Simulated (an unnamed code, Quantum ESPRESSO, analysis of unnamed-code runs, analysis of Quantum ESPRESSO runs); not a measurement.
# N3VH centre in diamond: local vibrational mode against experiment (Quantum ESPRESSO), part 2 of 2

Subject: N3VH centre in diamond. Wanted: its local vibrational mode, in one set-up (PBE, SSSP 1.3 efficiency PBE, 32-site cell, PBE lattice, k: the single point 1/4 1/4 1/4, start relaxed with the unnamed code). The model is a cell of 32 host atoms with 1 site emptied, N put on another atom's site, N put on another atom's site, N put on another atom's site and H put in between. The frequencies come from force constants among the defect atom and its neighbours, with the masses of the isotopes named. Other potentials or another program check that the number doesn't hang on one set of files.

Quantum ESPRESSO 7.5; PBE, SSSP 1.3 efficiency PBE, 32-site cell, PBE lattice, k: the single point 1/4 1/4 1/4, start relaxed with the unnamed code.

So far. Step 2 (Relaxation, charge 0): Neighbours of the added atoms: H32: C31 1.08, N22 1.96, N26 1.96 Å.

## (3) Atom N22 moved by 0.015 A along x

Force constants come from the forces after small displacements. One such run is shown.

This step: Quantum ESPRESSO plane-wave DFT, PBE, SSSP 1.3 efficiency PBE potentials; single point of a defect supercell.

pw.in

```
&CONTROL
  calculation = 'scf'
  prefix = 'pwscf'
  outdir = './tmp'
  pseudo_dir = './pseudo'
  tprnfor = .true.
  disk_io = 'low'
/
&SYSTEM
  ibrav = 0
  nat = 32
  ntyp = 3
  ecutwfc = 60
  ecutrho = 480
  nbnd = 68
  occupations = 'smearing'
  smearing = 'fd'
  degauss = 0.00073499
  nosym = .true.
/
&ELECTRONS
  conv_thr = 1d-10
  electron_maxstep = 100
  mixing_beta = 0.5
/
ATOMIC_SPECIES
C     12.0110 C.pbe-n-kjpaw_psl.1.0.0.UPF
N     14.0070 N.pbe-n-radius_5.UPF
H      1.0080 H.pbe-rrkjus_psl.1.0.0.UPF
CELL_PARAMETERS angstrom
  -3.5720337417    3.5720337417    3.5720337417
   3.5720337417   -3.5720337417    3.5720337417
   3.5720337417    3.5720337417   -3.5720337417
ATOMIC_POSITIONS crystal
C     -0.0002620690   -0.0013720148    0.4994757883
C      0.0006513101    0.2557476148    0.2565477527
[... 3 atom lines left out ...]
C      0.2568553135    0.2557449518    0.0003396326
C      0.2432798073    0.4976674315    0.7422529486
C      0.2432795908    0.7414502447    0.4984691589
[... 1 atom line left out ...]
C      0.4987779594    0.2421680797    0.7422523592
C      0.4987780648    0.7414506346    0.2429704588
[... 2 atom lines left out ...]
C      0.7425594549    0.4976678504    0.2429702261
[... 7 atom lines left out ...]
N      0.2265247440    0.5003016827    0.5011043688
[... 2 atom lines left out ...]
N      0.4993112869    0.2254133141    0.4990035881
N      0.4993091192    0.4981999240    0.2262137278
[... 4 atom lines left out ...]
C      0.7660132282    0.7649064790    0.7657053795
H      0.5922039263    0.5911150961    0.5918994620
K_POINTS crystal
1
0.25 0.25 0.25 1.0
```

Started as:

```sh
OMP_NUM_THREADS=1 pw.x -in pw.in > pw.out
```

Log:

```text
[banner, memory and clock lines left out]
          URL

     file C.pbe-n-kjpaw_psl.1.0.0.UPF: wavefunction(s)  2S 2P renormalized

     G-vector sticks info

     bravais-lattice index     =            0
     lattice parameter (alat)  =      11.6916  a.u.
     unit-cell volume          =    1230.2780 (a.u.)^3
     number of atoms/cell      =           32
     number of atomic types    =            3
     number of electrons       =       128.00
     number of Kohn-Sham states=           68
     kinetic-energy cutoff     =      60.0000  Ry
     charge density cutoff     =     480.0000  Ry
     scf convergence threshold =      1.0E-10
     mixing beta               =       0.5000
     number of iterations used =            8  plain     mixing
     Exchange-correlation= PBE
                           (   1   4   3   4   0   0   0)

     celldm(1)=  11.691630  celldm(2)=   0.000000  celldm(3)=   0.000000
     celldm(4)=   0.000000  celldm(5)=   0.000000  celldm(6)=   0.000000

     crystal axes: (cart. coord. in units of alat)
               a(1) = (  -0.577350   0.577350   0.577350 )
               a(2) = (   0.577350  -0.577350   0.577350 )
               a(3) = (   0.577350   0.577350  -0.577350 )

     reciprocal axes: (cart. coord. in units 2 pi/alat)
               b(1) = ( -0.000000  0.866025  0.866025 )
               b(2) = (  0.866025 -0.000000  0.866025 )
               b(3) = (  0.866025  0.866025  0.000000 )

     PseudoPot. # 1 for C  read from file:
     C.pbe-n-kjpaw_psl.1.0.0.UPF
     Pseudo is Projector augmented-wave + core cor, Zval =  4.0
     Generated using "atomic" code by A. Dal Corso  v.5.1
     Shape of augmentation charge: PSQ
     Using radial grid of 1073 points,  4 beta functions with:
                l(1) =   0
                l(2) =   0
                l(3) =   1
                l(4) =   1
     Q(r) pseudized with 0 coefficients

     PseudoPot. # 2 for N  read from file:
     N.pbe-n-radius_5.UPF
     Pseudo is Ultrasoft + core correction, Zval =  5.0
     Generated using "atomic" code by A. Dal Corso  v.5.1
     Using radial grid of 1085 points,  4 beta functions with:
                l(1) =   0
                l(2) =   0
                l(3) =   1
                l(4) =   1
     Q(r) pseudized with 0 coefficients

     PseudoPot. # 3 for H  read from file:
     H.pbe-rrkjus_psl.1.0.0.UPF
     Pseudo is Ultrasoft, Zval =  1.0
     Generated using "atomic" code by A. Dal Corso  v.5.1
     Using radial grid of  929 points,  2 beta functions with:
                l(1) =   0
                l(2) =   0
     Q(r) pseudized with 0 coefficients

     atomic species   valence    mass     pseudopotential
     C                 4.00    12.01100     C ( 1.00)
     N                 5.00    14.00700     N ( 1.00)
     H                 1.00     1.00800     H ( 1.00)

     No symmetry found

   Cartesian axes

     site n.     atom                  positions (alat units)
         1        C      tau(   1) = (   0.2877317   0.2890133  -0.2893159  )
         2        C      tau(   2) = (   0.2953978   0.0008380  -0.0000859  )
         3        C      tau(   3) = (   0.2877326  -0.2883902   0.2880880  )
         4        C      tau(   4) = (   0.8689891   0.0020473   0.0011225  )
         5        C      tau(   5) = (  -0.0004428   0.2966793  -0.0000873  )
         6        C      tau(   6) = (  -0.0004450   0.0008372   0.2957538  )
         7        C      tau(   7) = (   0.5754107   0.2816692  -0.0007539  )
         8        C      tau(   8) = (   0.5754103   0.0001723   0.2807427  )
         9        C      tau(   9) = (  -0.2896720   0.2890138   0.2880886  )
        10        C      tau(  10) = (   0.2803858   0.5766934  -0.0007542  )
[...]
22        N      tau(  22) = (   0.4473779   0.1312476   0.1303207  )
[...]
25        N      tau(  25) = (   0.1299648   0.4462349   0.1303201  )
        26        N      tau(  26) = (   0.1299642   0.1312450   0.4453076  )
        27        C      tau(  27) = (   0.1418356  -0.1470915   0.7235919  )
        28        C      tau(  28) = (  -0.1483743   0.7245169   0.1421911  )
        29        C      tau(  29) = (  -0.1427037   0.4293085   0.4283837  )
        30        C      tau(  30) = (  -0.1483737   0.1431176   0.7235905  )
        31        C      tau(  31) = (   0.4414412   0.4427192   0.4417967  )
        32        H      tau(  32) = (   0.3411047   0.3423620   0.3414562  )

     number of k points=     1  Fermi-Dirac smearing, width (Ry)=  0.0007
                       cart. coord. in units 2pi/alat
        k(    1) = (   0.4330127   0.4330127   0.4330127), wk =   2.0000000

     Dense  grid:   218679 G-vectors     FFT dimensions: (  81,  81,  81)

     Smooth grid:    77413 G-vectors     FFT dimensions: (  60,  60,  60)

     Check: negative core charge=   -0.000003

     Initial potential from superposition of free atoms

     starting charge     127.9988, renormalised to     128.0000
     Starting wfcs are  125 randomized atomic wfcs
     Checking if some PAW data can be deallocated...

     Self-consistent Calculation

     iteration #  1     ecut=    60.00 Ry     beta= 0.50
     Davidson diagonalization with overlap
     ethr =  1.00E-02,  avg # of iterations =  3.0

     total energy              =    -577.49578584 Ry
     estimated scf accuracy    <       1.91486258 Ry

     iteration #  2     ecut=    60.00 Ry     beta= 0.50
     Davidson diagonalization with overlap
     ethr =  1.50E-03,  avg # of iterations =  2.0

     total energy              =    -577.51781187 Ry
     estimated scf accuracy    <       0.28177983 Ry

     iteration #  3     ecut=    60.00 Ry     beta= 0.50
     Davidson diagonalization with overlap
     ethr =  2.20E-04,  avg # of iterations =  5.0

     total energy              =    -577.54630596 Ry
     estimated scf accuracy    <       0.01256071 Ry

     iteration #  4     ecut=    60.00 Ry     beta= 0.50
     Davidson diagonalization with overlap
     ethr =  9.81E-06,  avg # of iterations =  9.0

     total energy              =    -577.54939240 Ry
     estimated scf accuracy    <       0.00105447 Ry

     iteration #  5     ecut=    60.00 Ry     beta= 0.50
     Davidson diagonalization with overlap
     ethr =  8.24E-07,  avg # of iterations =  3.0

     total energy              =    -577.54968223 Ry
     estimated scf accuracy    <       0.00013446 Ry

     iteration #  6     ecut=    60.00 Ry     beta= 0.50
     Davidson diagonalization with overlap
     ethr =  1.05E-07,  avg # of iterations =  4.0

     total energy              =    -577.54972181 Ry
     estimated scf accuracy    <       0.00001865 Ry

     iteration #  7     ecut=    60.00 Ry     beta= 0.50
     Davidson diagonalization with overlap
     ethr =  1.46E-08,  avg # of iterations =  2.0

     total energy              =    -577.54972567 Ry
     estimated scf accuracy    <       0.00000099 Ry

     iteration #  8     ecut=    60.00 Ry     beta= 0.50
     Davidson diagonalization with overlap
     ethr =  7.75E-10,  avg # of iterations =  5.0

     total energy              =    -577.54972609 Ry
     estimated scf accuracy    <       0.00000044 Ry

     iteration #  9     ecut=    60.00 Ry     beta= 0.50
     Davidson diagonalization with overlap
     ethr =  3.45E-10,  avg # of iterations =  3.0

     total energy              =    -577.54972621 Ry
     estimated scf accuracy    <       0.00000004 Ry

     iteration # 10     ecut=    60.00 Ry     beta= 0.50
     Davidson diagonalization with overlap
     ethr =  3.19E-11,  avg # of iterations =  3.0

     total energy              =    -577.54972622 Ry
     estimated scf accuracy    <       0.00000002 Ry

     iteration # 11     ecut=    60.00 Ry     beta= 0.50
     Davidson diagonalization with overlap
     ethr =  1.26E-11,  avg # of iterations =  4.0

     total energy              =    -577.54972622 Ry
     estimated scf accuracy    <          9.4E-10 Ry

     iteration # 12     ecut=    60.00 Ry     beta= 0.50
     Davidson diagonalization with overlap
     ethr =  7.33E-13,  avg # of iterations =  4.0

     total energy              =    -577.54972622 Ry
     estimated scf accuracy    <          3.9E-10 Ry

     iteration # 13     ecut=    60.00 Ry     beta= 0.50
     Davidson diagonalization with overlap
     ethr =  3.05E-13,  avg # of iterations =  3.0

     End of self-consistent calculation

          k = 0.4330 0.4330 0.4330 (  9700 PWs)   bands (ev):

    -7.8576  -7.7852  -7.7736  -6.8479  -4.8282  -4.8265  -3.3507  -2.9112
    -2.9074  -2.8611  -2.7652  -2.7605  -2.6633  -2.5887  -2.5884  -1.3990
     1.3841   1.3896   1.5371   1.6223   1.6247   1.7738   1.7751   1.7837
     1.9564   2.1261   2.1306   3.4889   5.2389   5.2608   5.4004   5.4141
     5.4175   5.4635   5.8124   5.8189   5.8205   6.0267   6.0297   6.1388
     6.5368   6.6210   6.6220   7.0750   7.3025   7.3033   7.5938   7.6020
     7.8344   7.9017   7.9222   7.9265   7.9553   8.9230   8.9330   9.0074
    10.6767  10.6832  10.6854  10.8896  10.8915  12.1142  12.6398  12.6503
    18.0735  18.0760  18.3725  18.4986

     the Fermi energy is    15.2791 ev

!    total energy              =    -577.54972622 Ry
     estimated scf accuracy    <          1.1E-11 Ry
     smearing contrib. (-TS)   =       0.00000000 Ry
     internal energy E=F+TS    =    -577.54972622 Ry

     The total energy is F=E-TS. E is the sum of the following terms:
     one-electron contribution =     112.27714239 Ry
     hartree contribution      =      40.31066586 Ry
     xc contribution           =    -148.33404653 Ry
     ewald contribution        =    -409.27703405 Ry
     one-center paw contrib.   =    -172.52645390 Ry

     convergence has been achieved in  13 iterations

     Forces acting on atoms (cartesian axes, Ry/au):

     atom    1 type  1   force =     0.00015178   -0.00006055   -0.00048314
     atom    2 type  1   force =     0.00490869    0.00234994    0.00233868
     atom    3 type  1   force =     0.00014401   -0.00048120   -0.00006057
     atom    4 type  1   force =    -0.00020129    0.00007787    0.00007957
     atom    5 type  1   force =    -0.00000641    0.00034988   -0.00023528
     atom    6 type  1   force =     0.00000284   -0.00023621    0.00035108
     atom    7 type  1   force =     0.00597785    0.00116888   -0.00056558
     atom    8 type  1   force =     0.00598222   -0.00056488    0.00117467
     atom    9 type  1   force =    -0.00025733   -0.00009893   -0.00010164
     atom   10 type  1   force =     0.00014939    0.00038094   -0.00009345
[...]
atom   28 type  1   force =     0.00021625    0.00000741    0.00019353
     atom   29 type  1   force =    -0.00038442    0.00022695    0.00022702
     atom   30 type  1   force =     0.00021062    0.00018831    0.00000936
     atom   31 type  1   force =    -0.00045667   -0.00037137   -0.00037294
     atom   32 type  3   force =    -0.00022056   -0.00015222   -0.00017675

     Total force =     0.025152     Total SCF correction =     0.000005
```

At this level the gap is 5.42 eV on the k-mesh of the self-consistent run, which can miss the band edges.

## (4) Local vibrational modes

Analysis of the runs above: force constants by central differences of Quantum ESPRESSO plane-wave DFT, PBE, SSSP 1.3 efficiency PBE potentials forces among the atoms nearest to a defect, the others at rest.

The modes with the largest weight on the probed atoms (the light atom of a pair), for the masses of each isotope. Modes of the displaced atoms (local only where they lie over the host's phonons):

```tsv
isotopes	mode (cm⁻¹)	share of the defect atoms
H	3180	0.927
H	1333	0.832
H	1333	0.832
```

## (5) Results

| Item | Value |
| --- | --- |
| distance from the defect atom to its nearest neighbour | 1.075 Å |
| C-H stretch, 1H | 3180 cm⁻¹ |
| C-H bend, 1H | 1333 cm⁻¹ |

**Reading.** C-H stretch, 1H: computed 3180 cm⁻¹, measured 3107 cm⁻¹; 73 cm⁻¹ (2 %) above the measurement. C-H bend, 1H: computed 1333 cm⁻¹, measured 1405 cm⁻¹; 72 cm⁻¹ (5 %) below the measurement. The computed value is harmonic, while the measured line is the anharmonic fundamental, which for X–H stretches usually lies a few per cent lower. Only the named neighbours move, so modes near the host's band are approximate. Limits: the periodic copies of the defect are only 6.2 Å apart.

[Logs are printed without paths, hosts, clocks, repeated set-up lines and the standing remarks that a program may print on its own settings, such as how far it seeks lower states.]

[Hosts, paths, dates, database ids (printed as entryN), source tags and the programs' standing remarks are cut or masked in the printed files.]

[For some hosts the program warned that the k-mesh of the response run may be too coarse for force constants and the static dielectric constant; such warnings are not shown here.]
